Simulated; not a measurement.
# CrTe: which magnetic order is lowest, part 2 of 2

Does CrTe prefer parallel or opposed moments?

Plane-wave spin-polarised DFT; first run at PBEsol with U = 3.5 eV on Cr d; each input names its own settings.

So far, largest site moment (μB): step 2 (run 1 (ferro ++)) 3.86; step 3 (run 2 (antiferro q=(0,1/2,0) +−−+)) 3.81; step 4 (start 3: antiferro +−) 3.81; step 5 (run 4 (antiferro q=(0,1/2,1/2) +−+−)) 3.80.

## Step 6: Order 5, typed as antiferro q=(0,0,1/2) +−+−

Level of this step: PBEsol with U = 3.5 eV on Cr d; plane-wave spin-polarised DFT, collinear, default PAW files, self-consistent single point.

The shells start from the occupation matrices of the lowest run so far, in the hope that the orders share one orbital state.

The cell is doubled to 8 atoms to hold this order.

This run holds the same structure in another cell (b 7.962 → 3.981 Å, c 7.377 → 12.422 Å, α 57.3 → 90.0°, β 105.7 → 90.0°).

Input file input.yaml:

```yaml
crystal:
  lattice:
    - [3.981, 0.0, 0.0]
    - [-1.9905, 3.4476471325, 0.0]
    - [0.0, 0.0, 12.422]
  atoms:
    - { symbol: Cr, position: [0.0, 0.0, 0.0], spin: 3.0 }
    - { symbol: Cr, position: [0.0, 0.0, 0.5], spin: -3.0 }
    - { symbol: Cr, position: [0.0, 0.0, 0.25], spin: 3.0 }
    - { symbol: Cr, position: [0.0, 0.0, 0.75], spin: -3.0 }
    - { symbol: Te, position: [0.3333333333, 0.6666666667, 0.125] }
    - { symbol: Te, position: [0.3333333333, 0.6666666667, 0.625] }
    - { symbol: Te, position: [0.6666666667, 0.3333333333, 0.375] }
    - { symbol: Te, position: [0.6666666667, 0.3333333333, 0.875] }
magnetization:
  spin_polarized: true
kpoints:
  mp_grid: { grid: [8, 8, 2] }
hamiltonian:
  xc: pbesol
  hubbard:
    occupation_matrices:
      a0_more:
        matrix:
          - [0.9763, 0.0, 0.0, 0.0, 0.0]
          - [0.0, 0.8839, 0.0, 0.0, -0.0695]
          - [0.0, 0.0, 0.8839, -0.0695, 0.0]
          - [0.0, 0.0, -0.0695, 0.9322, 0.0]
          - [0.0, -0.0695, 0.0, 0.0, 0.9322]
      a0_less:
        matrix:
          - [0.0425, 0.0, 0.0, 0.0, 0.0]
          - [0.0, 0.0981, 0.0, 0.0, 0.0469]
          - [0.0, 0.0, 0.0981, 0.0469, 0.0]
          - [0.0, 0.0, 0.0469, 0.0663, 0.0]
          - [0.0, 0.0469, 0.0, 0.0, 0.0663]
      a1_more:
        matrix:
          - [0.9763, 0.0, 0.0, 0.0, 0.0]
          - [0.0, 0.8839, 0.0, 0.0, 0.0695]
          - [0.0, 0.0, 0.8839, 0.0695, 0.0]
          - [0.0, 0.0, 0.0695, 0.9322, 0.0]
          - [0.0, 0.0695, 0.0, 0.0, 0.9322]
      a1_less:
        matrix:
          - [0.0425, 0.0, 0.0, 0.0, 0.0]
          - [0.0, 0.0981, 0.0, 0.0, -0.0469]
          - [0.0, 0.0, 0.0981, -0.0469, 0.0]
          - [0.0, 0.0, -0.0469, 0.0663, 0.0]
          - [0.0, -0.0469, 0.0, 0.0, 0.0663]
    sites:
      - { site: 0, l: d, u_eff: 3.5, starting_ns: [{ spin: up, occupation_matrix: a0_more }, { spin: down, occupation_matrix: a0_less }] }
      - { site: 1, l: d, u_eff: 3.5, starting_ns: [{ spin: up, occupation_matrix: a0_less }, { spin: down, occupation_matrix: a0_more }] }
      - { site: 2, l: d, u_eff: 3.5, starting_ns: [{ spin: up, occupation_matrix: a1_more }, { spin: down, occupation_matrix: a1_less }] }
      - { site: 3, l: d, u_eff: 3.5, starting_ns: [{ spin: up, occupation_matrix: a1_less }, { spin: down, occupation_matrix: a1_more }] }
scf:
  occupations: { method: fermi_dirac, width: 0.05 }
  lower_state_search: "off"
checkpoint:
  write: ground.run
  compress: false
  write_wavefunctions: false
  write_every: 100000
```

On the command line:

```
dft run input.yaml --threads 4 --pin off --max-ram 8192MiB --backend cpu --events-out ev --progress --plain --runs-dir out
```

Numbers of over 12 decimals in the logs are rounded to 6 here.

The log of the run:

```text
[...]
Crystal: 8 atoms, lattice volume = 170.493 Å³
Basis set: ecut = 420 eV, 3365 PW (Γ)
Bands: 80, of which v1, the nominal top of the filled ones, is band 60 counted from 1 (59 counted from 0)
Symmetry: 12 space group operations
[...]
k-points: 20 of 128 (time reversal used)
[...]
Starting moments: Σ|m| = 12 μB on 4 of 8 sites
[...]
Free energy (F): -40995.949058 eV
[...]
Internal energy: -40995.924035 eV  (E = F + TS)
E sigma→0 (E₀):  -40995.936546 eV
Entropy (-TS):   -0.025023 eV (-3.128 meV/atom)
Fermi energy:    13.024892 eV
[...]
--- Specified on-site occupations, and those of the state reported ---
  electrons in the specified blocks: 19.9192 specified, 19.9208 found
[...]
Occupation matrices written to <dir>
[key lines of the parts left out:]
SCF converged after 13 iterations
Magnetization: 0.0000 μB (60.0000 up, 60.0000 down)
```

Wall time 8 s (4 threads of Arm Neoverse V2, shared host); peak memory 0.81 GiB; 31 s of CPU time.

The run ends antiferromagnetic, with moments up to 3.83 μB, 67.0 meV an atom above the first run in free energy.

## Step 7: Run 6 (antiferro q=(0,1/2,0) +−+−)

To compare like with like, the orbital state of the lowest run so far is carried over.

This order needs a doubled cell of 8 atoms.

input.yaml, the sections that differ from step 6:

```yaml
crystal:
  lattice:
    - [3.981, 0.0, 0.0]
    - [-3.981, 6.895294265, 0.0]
    - [0.0, 0.0, 6.211]
  atoms:
    - { symbol: Cr, position: [0.0, 0.0, 0.0], spin: 3.0 }
    - { symbol: Cr, position: [0.0, 0.5, 0.0], spin: -3.0 }
    - { symbol: Cr, position: [0.0, 0.0, 0.5], spin: 3.0 }
    - { symbol: Cr, position: [0.0, 0.5, 0.5], spin: -3.0 }
    - { symbol: Te, position: [0.3333333333, 0.3333333334, 0.25] }
    - { symbol: Te, position: [0.3333333333, 0.8333333333, 0.25] }
    - { symbol: Te, position: [0.6666666667, 0.1666666666, 0.75] }
    - { symbol: Te, position: [0.6666666667, 0.6666666666, 0.75] }
kpoints:
  mp_grid: { grid: [8, 4, 4] }
# magnetization, hamiltonian, scf, checkpoint: as in step 6
```

The log of the run:

```text
[...]
Crystal: 8 atoms, lattice volume = 170.493 Å³
Basis set: ecut = 420 eV, 3351 PW (Γ)
Bands: 80, of which v1, the nominal top of the filled ones, is band 60 counted from 1 (59 counted from 0)
Symmetry: 8 space group operations
[...]
k-points: 39 of 128
[...]
Starting moments: Σ|m| = 12 μB on 4 of 8 sites
[...]
Free energy (F): -40995.676801 eV
[...]
Internal energy: -40995.639004 eV  (E = F + TS)
E sigma→0 (E₀):  -40995.657903 eV
Entropy (-TS):   -0.037797 eV (-4.725 meV/atom)
Fermi energy:    13.006623 eV
[...]
--- Specified on-site occupations, and those of the state reported ---
  electrons in the specified blocks: 19.9192 specified, 19.9005 found
[...]
Occupation matrices written to <dir>
[key lines of the parts left out:]
SCF converged after 14 iterations
Magnetization: -0.0001 μB (60.0000 up, 60.0000 down)
```

Run time: 18 s. Hardware: 4 threads; peak memory 1.3 GiB; 69 s of CPU time.

The run ends antiferromagnetic, with moments up to 3.80 μB, 101 meV an atom above the first run in free energy.

## Step 8: Ranking

Lowest of the starts tried; no proof of the ground state. Ranking, by row:

```tsv
typed order	final state	order kept	energy over the lowest (meV an atom)	energy (meV a magnetic atom)	largest moment (μB)	net moment (μB a cell)	atoms
ferro ++	ferromagnetic	yes	0	0	3.86	8	4
antiferro q=(0,0,1/2) +-+-	antiferromagnetic	yes	66.97	133.9	3.834	0	8
antiferro q=(0,1/2,0) +--+	antiferromagnetic	yes	69.19	138.4	3.81	0	8
antiferro q=(0,1/2,1/2) +-+-	antiferromagnetic	yes	74.29	148.6	3.804	0	8
antiferro q=(0,1/2,0) +-+-	antiferromagnetic	yes	101	202	3.804	0	8
antiferro +-	antiferromagnetic	yes	141.2	282.3	3.808	0	4
```

## Step 9: Check by the couplings

Couplings from a run on the lowest state (constrained moments), for some of the shells:

```tsv
pair	distance (Å)	mean J (meV)	range within the shell (meV)
Cr–Cr	3.11	-13.0	0
Cr–Cr	3.98	3.06	0
Cr–Cr	5.05	5.90	0
Cr–Cr	6.21	1.16	0
Cr–Cr	6.90	0.0949	0
Cr–Cr	7.38	0.899	0
Cr–Cr	7.56	0.510	0
Cr–Cr	7.96	0.257	0
Cr–Cr	9.28	0.884	1.5
```

With E = −Σ J e·e over ordered pairs, summed pair by pair out to 11.59 Å, the orders cost (meV a magnetic atom):

```tsv
typed order	self-consistent	from the couplings
ferro ++	0.0	0.0
antiferro q=(0,0,1/2) +-+-	133.9	108.5
antiferro q=(0,1/2,0) +--+	138.4	61.3
antiferro q=(0,1/2,1/2) +-+-	148.6	105.2
antiferro q=(0,1/2,0) +-+-	202.0	159.0
antiferro +-	282.3	112.9
```

## Step 10: Summary of results

```
lowest state found                : ferromagnetic (typed ferro ++)
largest site moment in that state : 3.86 μB
net moment a cell in that state   : 8 μB
next state                        : antiferromagnetic, 134 meV a magnetic atom higher
```

Of the runs that finished, the ferromagnetic state from the start «ferro ++» lies lowest, with moments up to 3.86 μB, 134 meV a magnetic atom below the next, an antiferromagnetic state. The moments on Cr change by no more than 2 % between the orders, so they keep their size. The couplings rank the orders otherwise than the self-consistent runs; why was not tested.

**Limits.** The k meshes of the cells are not all equivalent, which blurs small differences. Only free energies at a smearing of 0.05 eV are compared; with states at the Fermi level the differences shift at zero width. Only the starts of this study were tried; further patterns, canted and longer-period orders are not in the ranking. Computed site moments are spin alone, and a bulk measurement is set against the net moment of the parallel state; measured ones hold the orbital part as well. The cell is a database entry; whether it is the phase that this substance takes at low temperature was not checked, so the results belong to this structure alone. This state has no gap, for one spin at least. Whether the real crystal is a metal was not checked: correlation or a distortion that this level or cell lacks can open a gap in such compounds, and a U can create order in a metal.

Computed beside measured:

| quantity | measured | PBEsol with U = 3.5 eV on Cr d |
| --- | --- | --- |
| moment (net of the parallel state, a Cr) (μB) | 2.3 | 4.00 (+73.9 %) |

Measured values from pmc:8478980 (2021).

Verdict: The moment is off by +73.9 %. No cell relaxation is part of this session.

[Logs and program files are shortened in this print: banners, set-up blocks, solver, clock and traceback lines can be left out without a mark of their own.]

[Logs are printed without paths, hosts, clocks, repeated set-up lines and the standing remarks that a program may print on its own settings, such as how far it seeks lower states.]

[Hosts, paths, dates, database ids (printed as entryN), source tags and the programs' standing remarks are cut or masked in the printed files.]

[Where a cell is said to come from a database of computed structures, the database is the Materials Project.]
